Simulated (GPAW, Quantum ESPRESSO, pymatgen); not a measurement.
# VPt3: relaxed cells against the measured structure

A determination of VPt3 (Metallurgical Transactions 4 455 1973; from the Crystallography Open Database) has the symmetry Pm-3m by its coordinates and, in the standard setting, a = 3.8790 Å; the temperature isn't stated. Of 1 other database entry left by a screen for date, conditions and known doubts (one for each paper, copies merged, outliers from papers on other subjects dropped), 1 agrees within 0.3 % on the edges; its volume differs by -0.7 %. The database also has entries of this formula in I4/mmm, which weren't examined. The calculations give a static lattice, without the thermal and zero-point expansion that the measured cell holds, so a cell somewhat smaller than measured can be the better one. How near does each level of theory come, and at what cost?

Calculated with Quantum ESPRESSO 7.5; plane-wave DFT, scalar-relativistic, without spin-orbit coupling; levels PBEsol, LDA, vdW-DF-cx, rVV10, rev-vdW-DF2 and PBEsol-D3(BJ), program as each step says.

## Step 1: The structure

The structure is cubic, space group Pm-3m (No. 221). Conventional cell: a = 3.879 Å, b = 3.879 Å, c = 3.879 Å, α = 90.00°, β = 90.00°, γ = 90.00°. V has 12 Pt at 2.74 Å nearest. Pt has 4 V at 2.74 Å and 8 Pt at 2.74 Å nearest. Farther neighbours are not listed.

Coordinates:

```cif
data_structure
_symmetry_space_group_name_H-M 'Pm-3m'
_symmetry_Int_Tables_number 221
_cell_length_a 3.8790
_cell_length_b 3.8790
_cell_length_c 3.8790
_cell_angle_alpha 90.000
_cell_angle_beta 90.000
_cell_angle_gamma 90.000
_cell_volume 58.37
loop_
_atom_site_label
_atom_site_type_symbol
_atom_site_symmetry_multiplicity
_atom_site_Wyckoff_symbol
_atom_site_fract_x
_atom_site_fract_y
_atom_site_fract_z
_atom_site_occupancy
V1 V 1 a 0.00000 0.00000 0.00000 1
Pt1 Pt 3 c 0.00000 0.50000 0.50000 1
```

## Step 2: PBEsol, the base run (Quantum ESPRESSO, GBRV 1.5 ultrasoft)

PBEsol is the base level; it sets the cell against which the other runs are read. The cutoff is 544 eV.

The input, pw.in:

```
&control
  calculation = 'vc-relax'
  pseudo_dir = './'
  outdir = './tmp'
  disk_io = 'none'
  tstress = .true.
  tprnfor = .true.
  forc_conv_thr = 3.89e-04
  etot_conv_thr = 1.0e-4
  nstep = 60
/
&system
  ibrav = 0
  nat = 4
  ntyp = 2
  ecutwfc = 40
  ecutrho = 240
  occupations = 'smearing'
  smearing = 'fd'
  degauss = 0.00367
  nspin = 2
  starting_magnetization(1) = 0.40
/
&electrons
  conv_thr = 2.0e-08
  mixing_beta = 0.4
  electron_maxstep = 120
/
&ions
/
&cell
  press_conv_thr = 0.15
/
ATOMIC_SPECIES
  V 50.941 v_pbesol_v1.4.uspp.F.UPF
  Pt 195.084 pt_pbesol_v1.4.uspp.F.UPF
CELL_PARAMETERS angstrom
  3.87900000 0.00000000 0.00000000
  0.00000000 3.87900000 0.00000000
  0.00000000 0.00000000 3.87900000
ATOMIC_POSITIONS crystal
  V 0.00000000 0.00000000 0.00000000
  Pt 0.00000000 0.50000000 0.50000000
  Pt 0.50000000 0.00000000 0.50000000
  Pt 0.50000000 0.50000000 0.00000000
K_POINTS automatic
  9 9 9 0 0 0
```

Run with:

```bash
$ OMP_NUM_THREADS=1 mpirun -n 4 pw.x -nk 4 -in pw.in > pw.x.log
```

What it wrote:

```text
Program PWSCF v.7.5 starts

     This program is part of the open-source Quantum ESPRESSO suite
     for quantum simulation of materials; please cite
         "P. Giannozzi et al., J. Phys.:Condens. Matter 21 395502 (2009);
         "P. Giannozzi et al., J. Phys.:Condens. Matter 29 465901 (2017);
         "P. Giannozzi et al., J. Chem. Phys. 152 154105 (2020);
          URL
     in publications or presentations arising from this work. More details at

     Parallel version (MPI & OpenMP), running on       4 processor cores
     Number of MPI processes:                 4
     Threads/MPI process:                     1

     MPI processes distributed on     1 nodes
     35556 MiB available memory on the printing compute node when the environment starts

     Current dimensions of program PWSCF are:
     Max number of different atomic species (ntypx) = 10
     Max number of k-points (npk) =  40000
     Max angular momentum in pseudopotentials (lmaxx) =  4
     Message from routine setup:
     using ibrav=0 with symmetry is DISCOURAGED, use correct ibrav instead

     K-points division:     npool     =       4
     Subspace diagonalization in iterative solution of the eigenvalue problem:
     a serial algorithm will be used

     G-vector sticks info
     --------------------
     sticks:   dense  smooth     PW     G-vecs:    dense   smooth      PW
     Sum        1033     673    213                24837    13397    2301

     Using Slab Decomposition

     bravais-lattice index     =            0
     lattice parameter (alat)  =       7.3302  a.u.
     unit-cell volume          =     393.8728 (a.u.)^3
     number of atoms/cell      =            4
     number of atomic types    =            2
     number of electrons       =        61.00
     number of Kohn-Sham states=           37
     kinetic-energy cutoff     =      40.0000  Ry
     charge density cutoff     =     240.0000  Ry
     scf convergence threshold =      2.0E-08
     mixing beta               =       0.4000
     number of iterations used =            8  plain     mixing
     energy convergence thresh.=      1.0E-04
     force convergence thresh. =      3.9E-04
     press convergence thresh. =      1.5E-01
     Exchange-correlation= SLA  PW   PSX  PSC
                           (   1   4  10   8   0   0   0)
     nstep                     =           60

     celldm(1)=   7.330248  celldm(2)=   0.000000  celldm(3)=   0.000000
     celldm(4)=   0.000000  celldm(5)=   0.000000  celldm(6)=   0.000000

     crystal axes: (cart. coord. in units of alat)
               a(1) = (   1.000000   0.000000   0.000000 )
               a(2) = (   0.000000   1.000000   0.000000 )
               a(3) = (   0.000000   0.000000   1.000000 )

     reciprocal axes: (cart. coord. in units 2 pi/alat)
               b(1) = (  1.000000  0.000000  0.000000 )
               b(2) = (  0.000000  1.000000  0.000000 )
               b(3) = (  0.000000  0.000000  1.000000 )

     PseudoPot. # 1 for V  read from file:
     ./v_pbesol_v1.4.uspp.F.UPF
     Pseudo is Ultrasoft + core correction, Zval = 13.0
     Generated by new atomic code, or converted to UPF format
     Using radial grid of  853 points,  6 beta functions with:
                l(1) =   0
                l(2) =   0
                l(3) =   1
                l(4) =   1
                l(5) =   2
                l(6) =   2
     Q(r) pseudized with  8 coefficients,  rinner =    1.100   1.100   1.100
                                                       1.100   1.100

     PseudoPot. # 2 for Pt read from file:
     ./pt_pbesol_v1.4.uspp.F.UPF
     Pseudo is Ultrasoft + core correction, Zval = 16.0
     Generated by new atomic code, or converted to UPF format
     Using radial grid of  985 points,  6 beta functions with:
                l(1) =   0
                l(2) =   0
                l(3) =   1
                l(4) =   1
[...]
Q(r) pseudized with  8 coefficients,  rinner =    1.300   1.300   1.300
                                                       1.300   1.300

     atomic species   valence    mass     pseudopotential
     V                13.00    50.94100     V ( 1.00)
     Pt               16.00   195.08400     Pt( 1.00)

     Starting magnetic structure
     atomic species   magnetization
     V               0.400
     Pt              0.000

     48 Sym. Ops., with inversion, found

   Cartesian axes

     site n.     atom                  positions (alat units)
         1        V      tau(   1) = (   0.0000000   0.0000000   0.0000000  )
         2        Pt     tau(   2) = (   0.0000000   0.5000000   0.5000000  )
         3        Pt     tau(   3) = (   0.5000000   0.0000000   0.5000000  )
         4        Pt     tau(   4) = (   0.5000000   0.5000000   0.0000000  )

     number of k points=    35  Fermi-Dirac smearing, width (Ry)=  0.0037
     [... k-point list left out ...]

     Dense  grid:    24837 G-vectors     FFT dimensions: (  40,  40,  40)

     Smooth grid:    13397 G-vectors     FFT dimensions: (  30,  30,  30)

     Estimated max dynamical RAM per process >      69.76 MB

     Estimated total dynamical RAM >     242.66 MB

     Check: negative core charge=   -0.000002
[...]
Using radial grid of  985 points,  6 beta functions with:
[...]
l(2) =   0
                l(3) =   1
                l(4) =   1
                l(5) =   2
                l(6) =   2
     Q(r) pseudized with  8 coefficients,  rinner =    1.300   1.300   1.300
                                                       1.300   1.300

     atomic species   valence    mass     pseudopotential
     V                13.00    50.94100     V ( 1.00)
     Pt               16.00   195.08400     Pt( 1.00)

     Starting magnetic structure
     atomic species   magnetization
     V               0.120
     Pt             -0.006

     48 Sym. Ops., with inversion, found

   Cartesian axes

     site n.     atom                  positions (alat units)
         1        V      tau(   1) = (   0.0000000   0.0000000   0.0000000  )
         2        Pt     tau(   2) = (   0.0000000   0.4980328   0.4980328  )
         3        Pt     tau(   3) = (   0.4980328   0.0000000   0.4980328  )
         4        Pt     tau(   4) = (   0.4980328   0.4980328   0.0000000  )

     number of k points=    35  Fermi-Dirac smearing, width (Ry)=  0.0037
     [... k-point list left out ...]

     Dense  grid:    24405 G-vectors     FFT dimensions: (  40,  40,  40)

     Smooth grid:    13301 G-vectors     FFT dimensions: (  30,  30,  30)

     Estimated max dynamical RAM per process >      69.24 MB

     Estimated total dynamical RAM >     241.22 MB

     Check: negative core charge=   -0.000002
     Generating pointlists ...

     Initial potential from superposition of free atoms

     starting charge      59.4988, renormalised to      61.0000

[...]
Starting wfcs are   46 randomized atomic wfcs

[...]
per-process dynamical memory:    49.0 Mb

     Self-consistent Calculation

[...]
total energy              =    -776.77411579 Ry
[...]
iteration # 14     ecut=    40.00 Ry     beta= 0.40
     Davidson diagonalization with overlap
     ethr =  1.81E-08,  avg # of iterations =  2.4

[...]
total cpu time spent up to now is      107.3 secs

     total energy              =    -776.77413012 Ry
     estimated scf accuracy    <       0.00001443 Ry

     total magnetization       =     1.26 Bohr mag/cell
     absolute magnetization    =     1.77 Bohr mag/cell

     iteration # 15     ecut=    40.00 Ry     beta= 0.40
     Davidson diagonalization with overlap
     ethr =  1.81E-08,  avg # of iterations =  1.0

[...]
total cpu time spent up to now is      108.7 secs

     total energy              =    -776.77413007 Ry
     estimated scf accuracy    <       0.00000394 Ry

     total magnetization       =     1.26 Bohr mag/cell
     absolute magnetization    =     1.77 Bohr mag/cell

     iteration # 16     ecut=    40.00 Ry     beta= 0.40
     Davidson diagonalization with overlap
     ethr =  6.46E-09,  avg # of iterations =  1.2

     negative rho (up, down):  2.482E-01 2.504E-01

     total cpu time spent up to now is      110.1 secs

     total energy              =    -776.77413035 Ry
     estimated scf accuracy    <          7.4E-09 Ry

     total magnetization       =     1.26 Bohr mag/cell
     absolute magnetization    =     1.77 Bohr mag/cell

     iteration # 17     ecut=    40.00 Ry     beta= 0.40
     Davidson diagonalization with overlap
     ethr =  1.21E-11,  avg # of iterations =  4.5

     negative rho (up, down):  2.482E-01 2.504E-01

     total cpu time spent up to now is      112.6 secs

     total energy              =    -776.77413037 Ry
     estimated scf accuracy    <          6.1E-09 Ry

     total magnetization       =     1.26 Bohr mag/cell
     absolute magnetization    =     1.77 Bohr mag/cell

     iteration # 18     ecut=    40.00 Ry     beta= 0.40
     Davidson diagonalization with overlap
     ethr =  9.95E-12,  avg # of iterations =  1.9

     negative rho (up, down):  2.482E-01 2.504E-01

     Magnetic moment per site  (integrated on atomic sphere of radius R)
     atom   1 (R=0.292)  charge= 11.4631  magn=  1.3772
     atom   2 (R=0.292)  charge= 14.0375  magn= -0.0772
     atom   3 (R=0.292)  charge= 14.0375  magn= -0.0772
     atom   4 (R=0.292)  charge= 14.0375  magn= -0.0772

     total cpu time spent up to now is      114.2 secs

     End of self-consistent calculation
     [... eigenvalues left out ...]
     the Fermi energy is    22.0213 ev

!    total energy              =    -776.77413037 Ry
     estimated scf accuracy    <          1.2E-10 Ry
     smearing contrib. (-TS)   =      -0.00255313 Ry
     internal energy E=F+TS    =    -776.77157724 Ry

     The total energy is F=E-TS. E is the sum of the following terms:
     one-electron contribution =    -102.28269194 Ry
     hartree contribution      =     101.31818557 Ry
     xc contribution           =    -189.57928724 Ry
     ewald contribution        =    -586.22778364 Ry

     total magnetization       =     1.26 Bohr mag/cell
     absolute magnetization    =     1.77 Bohr mag/cell

     convergence has been achieved in  18 iterations

     negative rho (up, down):  2.482E-01 2.504E-01

     Forces acting on atoms (cartesian axes, Ry/au):

     atom    1 type  1   force =     0.00000000    0.00000000    0.00000000
     atom    2 type  2   force =     0.00000000    0.00000000    0.00000000
     atom    3 type  2   force =     0.00000000    0.00000000    0.00000000
     atom    4 type  2   force =     0.00000000    0.00000000    0.00000000

     Total force =     0.000000     Total SCF correction =     0.000000

     Computing stress (Cartesian axis) and pressure

     negative rho (up, down):  2.482E-01 2.504E-01
          total   stress  (Ry/bohr**3)                   (kbar)     P=       -0.01
  -0.00000009   0.00000000   0.00000000           -0.01        0.00        0.00
   0.00000000  -0.00000009   0.00000000            0.00       -0.01        0.00
   0.00000000   0.00000000  -0.00000009            0.00        0.00       -0.01

     Message from routine punch:
     Nothing written, as per user request (disk_io='none')

     [... timings left out ...]
=------------------------------------------------------------------------------=
   JOB DONE.
=------------------------------------------------------------------------------=
```

Wall time 1.9 min (4 MPI ranks of Arm Neoverse V1, shared host); peak memory 0.45 GiB; 7.7 min of CPU time.

The steps of the relaxation:

```csv
step,energy less that of the first step (eV),largest force (eV/Å),volume (Å³)
1,0.0000,0.0000,58.37
2,-0.0059,0.0000,57.42
3,-0.0069,0.0000,57.69
4,-0.0069,0.0000,57.68
5,-0.0034,0.0000,57.68
```

```csv
"conventional cell, symmetrised",before,after,change
a (Å),3.879,3.864,-0.4 %
b (Å),3.879,3.864,-0.4 %
c (Å),3.879,3.864,-0.4 %
volume (Å³/atom),14.59,14.42,-1.2 %
```

The relaxed structure:

```cif
data_structure
_symmetry_space_group_name_H-M 'P 1'
_symmetry_Int_Tables_number 1
_cell_length_a 3.8637
_cell_length_b 3.8637
_cell_length_c 3.8637
_cell_angle_alpha 90.000
_cell_angle_beta 90.000
_cell_angle_gamma 90.000
_cell_volume 57.68
loop_
_atom_site_label
_atom_site_type_symbol
_atom_site_fract_x
_atom_site_fract_y
_atom_site_fract_z
_atom_site_occupancy
V1 V 0.00000 0.00000 0.00000 1
Pt2 Pt 0.00000 0.50000 0.50000 1
Pt3 Pt 0.50000 0.00000 0.50000 1
Pt4 Pt 0.50000 0.50000 0.00000 1
```

Quantum ESPRESSO ends a cell relaxation with one calculation on a basis chosen anew, whose energy isn't comparable with those of the walk. The program keeps the symmetry of the start, so no distortion to lower symmetry was tested.

Conventional cell: a = 3.8637 Å (-0.39 %); volume 14.420 Å³ an atom; total moment 1.26 μB a primitive cell.

PBEsol: volume error -1.2 %.

## Step 3: LDA

The local density approximation comes next; it usually gives cells that are too small.

Edit pw.in of step 2 so:

```diff
@@ -34,4 +34,4 @@
 ATOMIC_SPECIES
-  V 50.941 v_pbesol_v1.4.uspp.F.UPF
-  Pt 195.084 pt_pbesol_v1.4.uspp.F.UPF
+  V 50.941 v_lda_v1.4.uspp.F.UPF
+  Pt 195.084 pt_lda_v1.4.uspp.F.UPF
 CELL_PARAMETERS angstrom
```

What it wrote:

```text
[banner, memory and clock lines left out]
Program PWSCF v.7.5 starts

          URL

     Message from routine setup:
     using ibrav=0 with symmetry is DISCOURAGED, use correct ibrav instead

     G-vector sticks info

     bravais-lattice index     =            0
     lattice parameter (alat)  =       7.3302  a.u.
     unit-cell volume          =     393.8728 (a.u.)^3
     number of atoms/cell      =            4
[...]
Computing stress (Cartesian axis) and pressure

     negative rho (up, down):  2.556E-01 2.575E-01
          total   stress  (Ry/bohr**3)                   (kbar)     P=       -0.13
[...]
0.00000000  -0.00000086   0.00000000            0.00       -0.13        0.00
   0.00000000   0.00000000  -0.00000086            0.00        0.00       -0.13

     Message from routine punch:
     Nothing written, as per user request (disk_io='none')

     [... timings left out ...]
[key lines of the parts left out:]
!    total energy              =    -777.62465805 Ry
total magnetization       =     1.25 Bohr mag/cell
the Fermi energy is    22.4379 ev
convergence has been achieved in  18 iterations
```

It took 2 min on 4 MPI ranks; peak memory 0.45 GiB.

Conventional cell: a = 3.8382 Å (-1.05 %); volume 14.136 Å³ an atom; total moment 1.25 μB a primitive cell.

LDA: volume error -3.1 %, against -1.2 % for PBEsol; the edges move by 0.66 % at most.

## Step 4: vdW-DF-cx

vdW-DF-cx is a nonlocal functional that holds dispersion in the density itself; it runs on the PBE potentials.

Edit pw.in of step 3 so:

```diff
@@ -20,2 +20,3 @@
   degauss = 0.00367
+  input_dft = 'vdw-df-cx'
   nspin = 2
@@ -34,4 +35,4 @@
 ATOMIC_SPECIES
-  V 50.941 v_lda_v1.4.uspp.F.UPF
-  Pt 195.084 pt_lda_v1.4.uspp.F.UPF
+  V 50.941 v_pbe_v1.4.uspp.F.UPF
+  Pt 195.084 pt_pbe_v1.4.uspp.F.UPF
 CELL_PARAMETERS angstrom
```

What it wrote:

```text
[banner, memory and clock lines left out]
Program PWSCF v.7.5 starts

          URL

     IMPORTANT: XC functional enforced from input :
     Exchange-correlation= VDW-DF-CX
                           (   1   4  27   0   1   0   0)
     Any further DFT definition will be discarded
     Please, verify this is what you really want

     Message from routine setup:
[...]
Message from routine punch:
     Nothing written, as per user request (disk_io='none')

     [... timings left out ...]
Note: The following floating-point exceptions are signalling: IEEE_UNDERFLOW_FLAG
Note: The following floating-point exceptions are signalling: IEEE_UNDERFLOW_FLAG
Note: The following floating-point exceptions are signalling: IEEE_UNDERFLOW_FLAG
Note: The following floating-point exceptions are signalling: IEEE_UNDERFLOW_FLAG
[key lines of the parts left out:]
!    total energy              =    -776.31017775 Ry
total magnetization       =     1.26 Bohr mag/cell
the Fermi energy is    21.8686 ev
convergence has been achieved in  19 iterations
```

It took 2.4 min on 4 MPI ranks; peak memory 0.58 GiB.

Conventional cell: a = 3.8704 Å (-0.22 %); volume 14.494 Å³ an atom; total moment 1.26 μB a primitive cell.

vdW-DF-cx: volume error -0.7 %, against -1.2 % for PBEsol; the edges move by 0.17 % at most.

## Step 5: rVV10

rVV10 joins a stiff exchange to a nonlocal correlation term; it runs on the PBE potentials.

Edit pw.in of step 4 so:

```diff
@@ -20,3 +20,3 @@
   degauss = 0.00367
-  input_dft = 'vdw-df-cx'
+  input_dft = 'rvv10'
   nspin = 2
```

What it wrote:

```text
[banner, memory and clock lines left out]
Program PWSCF v.7.5 starts

          URL

     IMPORTANT: XC functional enforced from input :
     Exchange-correlation= RVV10
                           (   1   4  13   4  26   0   0)
     Any further DFT definition will be discarded
     Please, verify this is what you really want

     Message from routine setup:
[...]
Computing stress (Cartesian axis) and pressure

     negative rho (up, down):  2.472E-01 2.501E-01
          total   stress  (Ry/bohr**3)                   (kbar)     P=       -0.57
[...]
0.00000000  -0.00000388   0.00000000            0.00       -0.57        0.00
   0.00000000   0.00000000  -0.00000388            0.00        0.00       -0.57

     Message from routine punch:
     Nothing written, as per user request (disk_io='none')

     [... timings left out ...]
[key lines of the parts left out:]
!    total energy              =    -777.78770305 Ry
total magnetization       =     1.25 Bohr mag/cell
the Fermi energy is    20.6061 ev
convergence has been achieved in  23 iterations
```

The job ended after 2.6 min (4 MPI ranks; peak memory 0.56 GiB).

Conventional cell: a = 3.9449 Å (+1.70 %); volume 15.348 Å³ an atom; total moment 1.25 μB a primitive cell.

rVV10: volume error +5.2 %, against -1.2 % for PBEsol; the edges move by 2.10 % at most.

[end of part 1 of 2]

[Logs are printed without paths, hosts, clocks, repeated set-up lines and the standing remarks that a program may print on its own settings, such as how far it seeks lower states.]

[Hosts, paths, dates, database ids (printed as entryN), source tags and the programs' standing remarks are cut or masked in the printed files.]

[Quantum ESPRESSO's closing line is left out.]
